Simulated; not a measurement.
# H4C2SeSO2 (Pc): the dielectric response by several routes

Aim: the electronic dielectric constant of H4C2SeSO2 (Pc) by perturbation theory, a sum over states and the RPA step of G0W0.

Main program and level: unnamed code; linear response on PBE, plane waves, PAW.

### Step 1. The structure

It takes space group Pc (No. 7, monoclinic). The conventional cell has a = 5.620 Å, b = 5.429 Å, c = 8.799 Å, α = 90.00°, β = 117.82°, γ = 90.00°. Nearest to H lie 1 C at 1.09 Å. Nearest to C lie 2 H at 1.09 Å and 1 S at 1.80 Å and 1 Se at 1.98 Å. Nearest to C lie 2 H at 1.09 Å and 1 S at 1.79 Å and 1 Se at 1.99 Å. Farther neighbours and most contacts between anions are not listed.

Geometry: measured cell, ions relaxed with PBE. The runs that relaxed it are not among those shown.

### Step 2. Response to a homogeneous field

ε∞ sets how strongly the crystal screens. Perturbation theory gives it with local fields and without a sum over empty bands.

This step: dielectric response by perturbation theory, PBE, plane waves, PAW; PAW set soft_1.

File input.yaml:

```yaml
crystal:
  lattice:
    - [5.6201, 0.0, 0.0]
    - [0.0, 5.429, 0.0]
    - [-4.1064155037, 0.0, 7.782155437]
  atoms:
    - { symbol: H, position: [0.9903275064, 0.7473635647, 0.4660418871] }
    - { symbol: H, position: [0.9903275064, 0.2526364353, 0.9660418871] }
    - { symbol: H, position: [0.9526666536, 0.4949916995, 0.3188623577] }
    - { symbol: H, position: [0.9526666536, 0.5050083005, 0.8188623577] }
    - { symbol: H, position: [0.3242621606, 0.9254302466, -0.0008390993] }
    - { symbol: H, position: [0.3242621606, 0.0745697534, 0.4991609007] }
    - { symbol: H, position: [0.4578783155, 0.1133202744, 0.1941292844] }
    - { symbol: H, position: [0.4578783155, 0.8866797256, 0.6941292844] }
    - { symbol: C, position: [0.8719629278, 0.6686019466, 0.3380623345] }
    - { symbol: C, position: [0.8719629278, 0.3313980534, 0.8380623345] }
    - { symbol: C, position: [0.4713629967, 0.9401030733, 0.1349322238] }
    - { symbol: C, position: [0.4713629967, 0.0598969267, 0.6349322238] }
    - { symbol: Se, position: [0.4847737869, 0.6468803937, 0.274117174] }
    - { symbol: Se, position: [0.4847737869, 0.3531196063, 0.774117174] }
    - { symbol: S, position: [0.8080090367, 0.8871242417, 0.1698405285] }
    - { symbol: S, position: [0.8080090367, 0.1128757583, 0.6698405285] }
    - { symbol: O, position: [0.9794800703, 0.1049310127, 0.2322299963] }
    - { symbol: O, position: [0.9794800703, 0.8950689873, 0.7322299963] }
    - { symbol: O, position: [0.8018265455, 0.7599013105, 0.0217933131] }
    - { symbol: O, position: [0.8018265455, 0.2400986895, 0.5217933131] }
kpoints:
  mp_grid: { grid: [4, 4, 4] }
hamiltonian:
  xc: pbe
  pseudopotentials: { kind: paw, paw: { folder: soft_1 } }
scf:
  occupations: { method: fixed }
dielectric: {}
```

Command:

```console
> dft run input.yaml --threads 2 --pin off --max-ram 92160MiB --backend cuda --events-out ev --progress --plain --runs-dir out --devices 1 --max-vram 13GiB
```

Numbers of over 12 decimals in the logs are rounded to 6 here.

Output:

```text
GPUs: using 1 of 1 available (devices: 1).
Engine: dft, x86_64-unknown-linux-gnu
Pseudopotentials: kind: paw
Pseudopotential: H, paw, valence charge 1, recommended cutoff 420 eV (normal), soft_1/H.paw
Pseudopotential: C, paw, valence charge 4, recommended cutoff 420 eV (normal), soft_1/C.paw
Pseudopotential: Se, paw, valence charge 16, recommended cutoff 420 eV (normal), soft_1/Se.paw
Pseudopotential: S, paw, valence charge 6, recommended cutoff 420 eV (normal), soft_1/S.paw
Pseudopotential: O, paw, valence charge 6, recommended cutoff 420 eV (normal), soft_1/O.paw
Functional definition: PBE
  parameter kappa = 0.804
  parameter beta = 0.066725
  exchange = pbe_x(kappa = kappa, mu = beta*pi^2/3)
  correlation = pbe_c(beta = beta)
device memory: the entry about to start is reckoned to put 3.4 GiB on a device that reports 30.5 GiB free (of which the cap on the GPU budget leaves the run 13.0 GiB)
GPU FFT provider: cuFFT
GPU libraries: cuBLAS 13.8.2, cuFFT 12.4.0, cuSOLVER 12.3.4
Crystal: 20 atoms, lattice volume = 237.445 Å³
Basis set: ecut = 420 eV, 4629 PW (Γ), exchange–correlation on 80×80×120 points (8 copies of the dense FFT grid, shifted against one another)
Bands: 66, of which v1, the nominal top of the filled ones, is band 46 counted from 1 (45 counted from 0)
Symmetry: 2 space group operations
k-points: 36 of 64 (irreducible under 1 space group operation, time reversal used)
Non-local potential: H, projectors of the file, l = 0: 2, l = 1: 1
Non-local potential: C, projectors of the file, l = 0: 2, l = 1: 2, l = 2: 1
Non-local potential: Se, projectors of the file, l = 0: 2, l = 1: 2, l = 2: 3, l = 3: 1
Non-local potential: S, projectors of the file, l = 0: 2, l = 1: 2, l = 2: 1
Non-local potential: O, projectors of the file, l = 0: 2, l = 1: 2, l = 2: 1
PAW form: soft (Blöchl's): semilocal exchange-correlation on the pseudo side does not see the compensation charge
PAW one-centre angular grid: H, 110 points (default); XC on 64 Gauss nodes
PAW one-centre angular grid: C, 110 points (default); XC on 64 Gauss nodes
PAW one-centre angular grid: Se, 590 points (default); XC on 64 Gauss nodes
PAW one-centre angular grid: S, 110 points (default); XC on 64 Gauss nodes
PAW one-centre angular grid: O, 110 points (default); XC on 64 Gauss nodes
Initial density: superposition of atomic densities (chi_scale 0.1, normalization cell, long waves kept (reshape's long-wave potential 0.22 eV rms))
Initial wavefunctions: pseudopotential atomic-orbital guess
GPU buffer pool allocated for 96000 grid points (all kernels)
GPU transforms: local potential and band sums: pruned to the plane-wave sphere, on 40×40×60
Functional: x = pbe(κ = 0.804, μ = 0.219515), c = pbe(β = 0.066725)
SCF iter   1: F=—  HF=-16149.987162 eV  |F-HF|=—  |Δ(HF+E_count)|=         —  Δρ=1.12e-1  dr2=3.66e1  ethr=3.10e-3  ⟨swp⟩=4.3  Hψ=8795  notcnv=0  defer=641
preconditioner: auto → Resta (q_TF=auto, 2.329 Å⁻¹)  ε∞=3.0  [insulator: Δε(μ)=3.356 eV  Ē_g=14.640 eV  n_scr=46 (ndim 8)  ℏωp=20.4 eV  f_vac=0.033  ε∞_Penn≈3.0]
SCF iter   2: F=—  HF=-16139.695051 eV  |F-HF|=—  |Δ(HF+E_count)|=    1.03e1  Δρ=4.63e-2  dr2=3.97e0  ethr=3.10e-3  ⟨swp⟩=3.8  Hψ=5334  notcnv=0  defer=623
SCF iter   3: F=—  HF=-16138.573787 eV  |F-HF|=—  |Δ(HF+E_count)|=    1.12e0  Δρ=1.70e-2  dr2=5.84e-1  ethr=3.10e-3  ⟨swp⟩=3.9  Hψ=3949  notcnv=0  defer=632
SCF iter   4: F=—  HF=-16138.447202 eV  |F-HF|=—  |Δ(HF+E_count)|=   1.27e-1  Δρ=5.06e-3  dr2=5.48e-2  ethr=6.35e-4  ⟨swp⟩=2.4  Hψ=3340  notcnv=0  defer=648
SCF iter   5: F=—  HF=-16138.443623 eV  |F-HF|=—  |Δ(HF+E_count)|=   3.58e-3  Δρ=2.15e-3  dr2=8.25e-3  ethr=5.95e-5  ⟨swp⟩=2.1  Hψ=4475  notcnv=0  defer=648
SCF iter   6: F=—  HF=-16138.448048 eV  |F-HF|=—  |Δ(HF+E_count)|=   4.42e-3  Δρ=9.03e-4  dr2=1.74e-3  ethr=8.97e-6  ⟨swp⟩=2.0  Hψ=3172  notcnv=0  defer=648
SCF iter   7: F=—  HF=-16138.448708 eV  |F-HF|=—  |Δ(HF+E_count)|=   6.59e-4  Δρ=2.21e-4  dr2=1.27e-4  ethr=1.89e-6  ⟨swp⟩=2.0  Hψ=3534  notcnv=0  defer=648
SCF iter   8: F=—  HF=-16138.448790 eV  |F-HF|=—  |Δ(HF+E_count)|=   8.19e-5  Δρ=1.18e-4  dr2=2.83e-5  ethr=1.38e-7  ⟨swp⟩=2.0  Hψ=3103  notcnv=0  defer=647
SCF iter   9: F=—  HF=-16138.448800 eV  |F-HF|=—  |Δ(HF+E_count)|=   1.07e-5  Δρ=4.47e-5  dr2=4.16e-6  ethr=3.08e-8  ⟨swp⟩=2.0  Hψ=3093  notcnv=0  defer=578
SCF iter  10: F=—  HF=-16138.448783 eV  |F-HF|=—  |Δ(HF+E_count)|=   1.74e-5  Δρ=8.71e-6  dr2=2.61e-7  ethr=4.52e-9  ⟨swp⟩=2.0  Hψ=2759  notcnv=0  defer=575
SCF iter  11: F=—  HF=-16138.448783 eV  |F-HF|=—  |Δ(HF+E_count)|=   4.70e-7  Δρ=2.47e-6  dr2=2.02e-8  ethr=2.83e-10  ⟨swp⟩=2.0  Hψ=2888  notcnv=0  defer=575
SCF iter  12: F=—  HF=-16138.448783 eV  |F-HF|=—  |Δ(HF+E_count)|=   2.90e-8  Δρ=1.01e-6  dr2=2.90e-9  ethr=2.20e-11  ⟨swp⟩=2.0  Hψ=2958  notcnv=0  defer=575
SCF iter  13: F=—  HF=-16138.448783 eV  |F-HF|=—  |Δ(HF+E_count)|=   1.29e-9  Δρ=2.79e-7  dr2=2.11e-10  ethr=3.16e-12  ⟨swp⟩=2.0  Hψ=2958  notcnv=0  defer=575
SCF iter  14: F=-16138.448783 eV  HF=-16138.448783 eV  |F-HF|=3.46e-11  |Δ(HF+E_count)|=  2.02e-10  Δρ=8.95e-8  dr2=2.61e-11  ethr=1.00e-12  ⟨swp⟩=14.9  Hψ=14254  notcnv=0
SCF 1 converged in 14 iterations: F = -16138.448783 eV  dr2 = 2.61e-11
  greatest PAW one-centre occupation: 1.000 electrons in one spin orbital (limit 2), on the Se atom at site 12 (counted from 0), in its partial waves of l = 2
the response reads at least the filled bands of the reference SCF and the lowest empty band at each k-point, and that SCF's band table does not vouch for those bands. The notice of the band table in this run's record says why
device memory: the entry about to start is reckoned to put 1.2 GiB on a device that reports 33.8 GiB free (of which the cap on the GPU budget leaves the run 12.8 GiB)
NSCF: frozen V_eff on 1 k-points
device memory: the entry about to start is reckoned to put 1.2 GiB on a device that reports 33.2 GiB free (of which the cap on the GPU budget leaves the run 12.8 GiB)
NSCF: frozen V_eff on 1 k-points
device memory: the entry about to start is reckoned to put 0.1 GiB (of the 0.3 GiB reckoned in all, the device holds 0.2 GiB already) on a device that reports 33.2 GiB free (of which the cap on the GPU budget leaves the run 12.8 GiB)
device memory: the entry about to start is reckoned to put 2.7 GiB (of the 2.9 GiB reckoned in all, the device holds 0.2 GiB already) on a device that reports 32.8 GiB free (of which the cap on the GPU budget leaves the run 12.8 GiB)
DFPT response loops at Γ: preconditioner auto → Resta (q_TF=auto, 2.329 Å⁻¹)  ε∞=4.5 (no band partly filled); β = 1.00, the filter's whole step (`scf.mixing.beta` (0.50) is not read by the response loops at its default; to damp them type it under 1.00, their step now; it binds the ground state too); Broyden in place of MSR1
── the response to a field inside a basis, on 4×4×4 k-points: an SCF that follows is theirs, and a resumed run solves both again ──
device memory: the entry about to start is reckoned to put 0.5 GiB on a device that reports 45.5 GiB free (of which the cap on the GPU budget leaves the run 12.8 GiB)
GPU FFT provider: cuFFT
GPU libraries: cuBLAS 13.8.2, cuFFT 12.4.0, cuSOLVER 12.3.4
Bands: 47, of which v1, the nominal top of the filled ones, is band 46 counted from 1 (45 counted from 0)
k-points: 16 of 64 (time reversal used)
Initial density: handed on by an earlier stage of this run
Initial wavefunctions: pseudopotential atomic-orbital guess (no wavefunctions were taken with the density)
GPU buffer pool allocated for 96000 grid points (all kernels)
GPU transforms: band sums: pruned to the plane-wave sphere, on 40×40×60
Eigensolver: Dense (16 Hₖ)
SCF iter   1: F=—  HF=-16138.264764 eV  |F-HF|=—  |Δ(HF+E_count)|=         —  Δρ=4.42e-4  dr2=1.23e-4  ethr=1.00e-1
preconditioner: auto → Resta (q_TF=auto, 2.329 Å⁻¹)  ε∞=4.6  [insulator: Δε(μ)=3.236 eV  Ē_g=10.455 eV  n_scr=46 (ndim 8)  ℏωp=19.9 eV  f_vac=0.117  ε∞_Penn≈4.6]
SCF iter   2: F=—  HF=-16138.264889 eV  |F-HF|=—  |Δ(HF+E_count)|=   1.24e-4  Δρ=2.39e-4  dr2=4.05e-5  ethr=1.33e-7
SCF iter   3: F=—  HF=-16138.264945 eV  |F-HF|=—  |Δ(HF+E_count)|=   5.64e-5  Δρ=5.13e-5  dr2=4.64e-6  ethr=4.40e-8
SCF iter   4: F=—  HF=-16138.264944 eV  |F-HF|=—  |Δ(HF+E_count)|=   6.32e-7  Δρ=1.11e-5  dr2=2.88e-7  ethr=5.04e-9
SCF iter   5: F=-16138.264945 eV  HF=-16138.264945 eV  |F-HF|=3.86e-9  |Δ(HF+E_count)|=   3.71e-7  Δρ=4.14e-6  dr2=4.06e-8  ethr=3.13e-10
SCF 1 converged in 5 iterations: F = -16138.264945 eV  dr2 = 4.06e-8
device memory: the entry about to start is reckoned to put 0.1 GiB (of the 0.2 GiB reckoned in all, the device holds 0.1 GiB already) on a device that reports 40.9 GiB free (of which the cap on the GPU budget leaves the run 12.7 GiB)
device memory: the entry about to start is reckoned to put 2.7 GiB (of the 2.8 GiB reckoned in all, the device holds 0.1 GiB already) on a device that reports 40.0 GiB free (of which the cap on the GPU budget leaves the run 12.5 GiB)
DFPT response loops at Γ: preconditioner auto → Resta (q_TF=auto, 2.329 Å⁻¹)  ε∞=4.3 (no band partly filled); β = 1.00, the filter's whole step (`scf.mixing.beta` (0.50) is not read by the response loops at its default; to damp them type it under 1.00, their step now; it binds the ground state too); Broyden in place of MSR1
SCF converged after 14 iterations
Free energy (F): -16138.448783 eV
Harris-Foulkes:  -16138.448783 eV  (|F-HF|=3.46e-11)
Internal energy: -16138.448783 eV  (E = F + TS)
E sigma→0 (E₀):  -16138.448783 eV
Fermi energy:    2.908276 eV
--- Per-component energies (eV) ---
  E_band       = -1248.866480
  E_kinetic    = 1584.325602
  E_local      = -9794.798489  (includes V_loc(G=0)·N_el)
  E_nonlocal   = -334.302163
  E_hartree    = 4469.551796
  E_xc         = -894.359533
  E_vxc        = -1035.885635  (∫ρ·V_xc dr)
  E_paw        = -6533.549734  (= ΣΔE_a)
  E_vpaw       = -607.303507  (= ΣTr[D̂ρ^β])
  E_aug_tail   = -0.006007  (compensation charges beyond the density's cutoff)
  E_ewald      = -4635.310255
  E_smearing   = -0.000000  (= −TS)
  E_closure    = 0.000000  (closes the sum)
  Σ components = -16138.448783   (vs F -16138.448783, Δ=0.00e0)
--- Band table (eV; the first three rows and the last of 36) ---
  k-point 0: bands = [... 42 lower, 0.8836, 0.9296, 2.2945, 2.3479, 6.5917, 6.8525, 7.3980, 7.4753, ... 16 higher]
  k-point 1: bands = [... 42 lower, 0.8725, 0.9128, 2.3227, 2.3560, 6.5751, 6.7384, 7.4140, 7.4567, ... 16 higher]
  k-point 2: bands = [... 42 lower, 0.8758, 0.8758, 2.3574, 2.3574, 6.5989, 6.5989, 7.4324, 7.4324, ... 16 higher]
  k-point 35: bands = [... 42 lower, 0.7023, 0.7023, 2.6526, 2.6526, 6.1250, 6.1250, 6.8594, 6.8594, ... 16 higher]
--- Dielectric response (ions clamped): 3 representative field directions + reference, inside a basis on a mesh of 64 k-points (Σ response iterations 24) ---
  ε∞ (high-frequency dielectric tensor):
        3.162831    -0.000000    -0.124001
       -0.000000     2.959317     0.000000
       -0.124001     0.000000     2.848514
  Born effective charges Z* (e; rows j = field, columns β = displacement):
    site 0:
         0.06511   -0.08868   -0.04209
        -0.06519    0.12929    0.03350
        -0.06340    0.05607    0.12492
    site 1:
         0.06511    0.08868   -0.04209
         0.06519    0.12929   -0.03350
        -0.06340   -0.05607    0.12492
    site 2:
         0.02133    0.01183    0.01399
         0.00185    0.32896    0.06682
        -0.02134    0.01641    0.11341
    site 3:
         0.02133   -0.01183    0.01399
        -0.00185    0.32896   -0.06682
        -0.02134   -0.01641    0.11341
    site 4:
         0.16430    0.01263    0.14049
        -0.03845    0.05725   -0.04132
         0.10975    0.04468    0.25052
    site 5:
         0.16430   -0.01263    0.14049
         0.03845    0.05725    0.04132
         0.10975   -0.04468    0.25052
    site 6:
         0.05455    0.00247   -0.01033
        -0.03381    0.16073    0.10509
         0.05663    0.05588    0.14465
    site 7:
         0.05455   -0.00247   -0.01033
         0.03381    0.16073   -0.10509
         0.05663   -0.05588    0.14465
    site 8:
        -0.14596   -0.09203    0.16150
        -0.02455   -0.34420    0.06064
         0.08541    0.07034   -0.26662
    site 9:
        -0.14596    0.09203    0.16150
         0.02455   -0.34420   -0.06064
         0.08541   -0.07034   -0.26662
    site 10:
        -0.47599   -0.00183   -0.07020
         0.04363   -0.17419   -0.10986
        -0.04622   -0.08565   -0.18914
    site 11:
        -0.47599    0.00183   -0.07020
        -0.04363   -0.17419    0.10986
        -0.04622    0.08565   -0.18914
    site 12:
         0.05090    0.01511    0.09939
[...]
site 13:
[...]
site 14:
[...]
site 15:
[...]
site 16:
        -1.30529   -0.62590   -0.17692
        -0.50739   -1.55051   -0.37890
        -0.04015   -0.18316   -1.00590
    site 17:
        -1.30529    0.62590   -0.17692
         0.50739   -1.55051    0.37890
        -0.04015    0.18316   -1.00590
    site 18:
        -1.10893    0.31037    0.63254
         0.07922   -0.99222   -0.37428
         0.39203   -0.48536   -1.56419
    site 19:
        -1.10893   -0.31037    0.63254
        -0.07922   -0.99222    0.37428
         0.39203    0.48536   -1.56419
  Z* charge neutrality: 1.420e-2 e pre-enforcement
  solved inside a basis spanned on kpoints, on 4×4×4 k-points, its susceptibility summed on 6×6×4: ε∞ is read to err by 1.5e-2, Z* by 1.9e-2 e (field_mesh: kpoints solves on kpoints); Z* is corrected for what the basis lacks
```

Elapsed: 62 s, on 1 × NVIDIA H100 80GB HBM3 (shared by 6 runs) with 2 threads of AMD EPYC 7R13 (Zen 3), shared host; peak memory 3.4 GiB.

In the SCF lines HF is the Harris–Foulkes energy and dr2 the Hartree energy of the density residual, in eV; the loop may stop once dr2 is under the threshold and the program's other checks hold. Hψ counts applications of the Hamiltonian.

This step gave:

- stated error of ε∞: 0.015

One over ε∞ averages 0.34, above the quarter of exact exchange in PBE0, which should therefore fall short.

High-frequency dielectric tensor:

```
 3.16  0.00 -0.12
 0.00  2.96  0.00
-0.12  0.00  2.85
```

Born effective charge (e), principal values of the symmetric part by kind of site:

| atom | atoms with these values | low | middle | high | mean |
| --- | --- | --- | --- | --- | --- |
| H1 | 2 | 0.01 | 0.08 | 0.23 | 0.11 |
| H3 | 2 | 0.02 | 0.11 | 0.34 | 0.15 |
| H5 | 2 | 0.05 | 0.08 | 0.34 | 0.16 |
| H7 | 2 | 0.03 | 0.09 | 0.23 | 0.12 |
| C9 | 2 | -0.43 | -0.26 | -0.07 | -0.25 |
| C11 | 2 | -0.49 | -0.28 | -0.08 | -0.28 |
| Se13 | 2 | -0.11 | 0.05 | 0.36 | 0.10 |
| S15 | 2 | 1.33 | 2.66 | 3.23 | 2.41 |
| O17 | 2 | -2.08 | -0.99 | -0.79 | -1.29 |
| O19 | 2 | -2.10 | -0.85 | -0.72 | -1.22 |

In full for C9:

```
-0.15 -0.09  0.16
-0.02 -0.34  0.06
 0.09  0.07 -0.27
```

[end of part 1 of 2]

[Paths, hosts, dates, memory and timing lines, banners, echoed tables and standing remarks are left out of the program output.]

[Logs are printed without paths, hosts, clocks, repeated set-up lines and the standing remarks that a program may print on its own settings, such as how far it seeks lower states.]

[Runs of the session that timed out or met a known fault of the program may be left out.]

[Cells called generated may have been cut or substituted from an entry of the Crystallography Open Database or the Materials Project.]

[Hosts, paths, dates, database ids (printed as entryN), source tags and the programs' standing remarks are cut or masked in the printed files.]
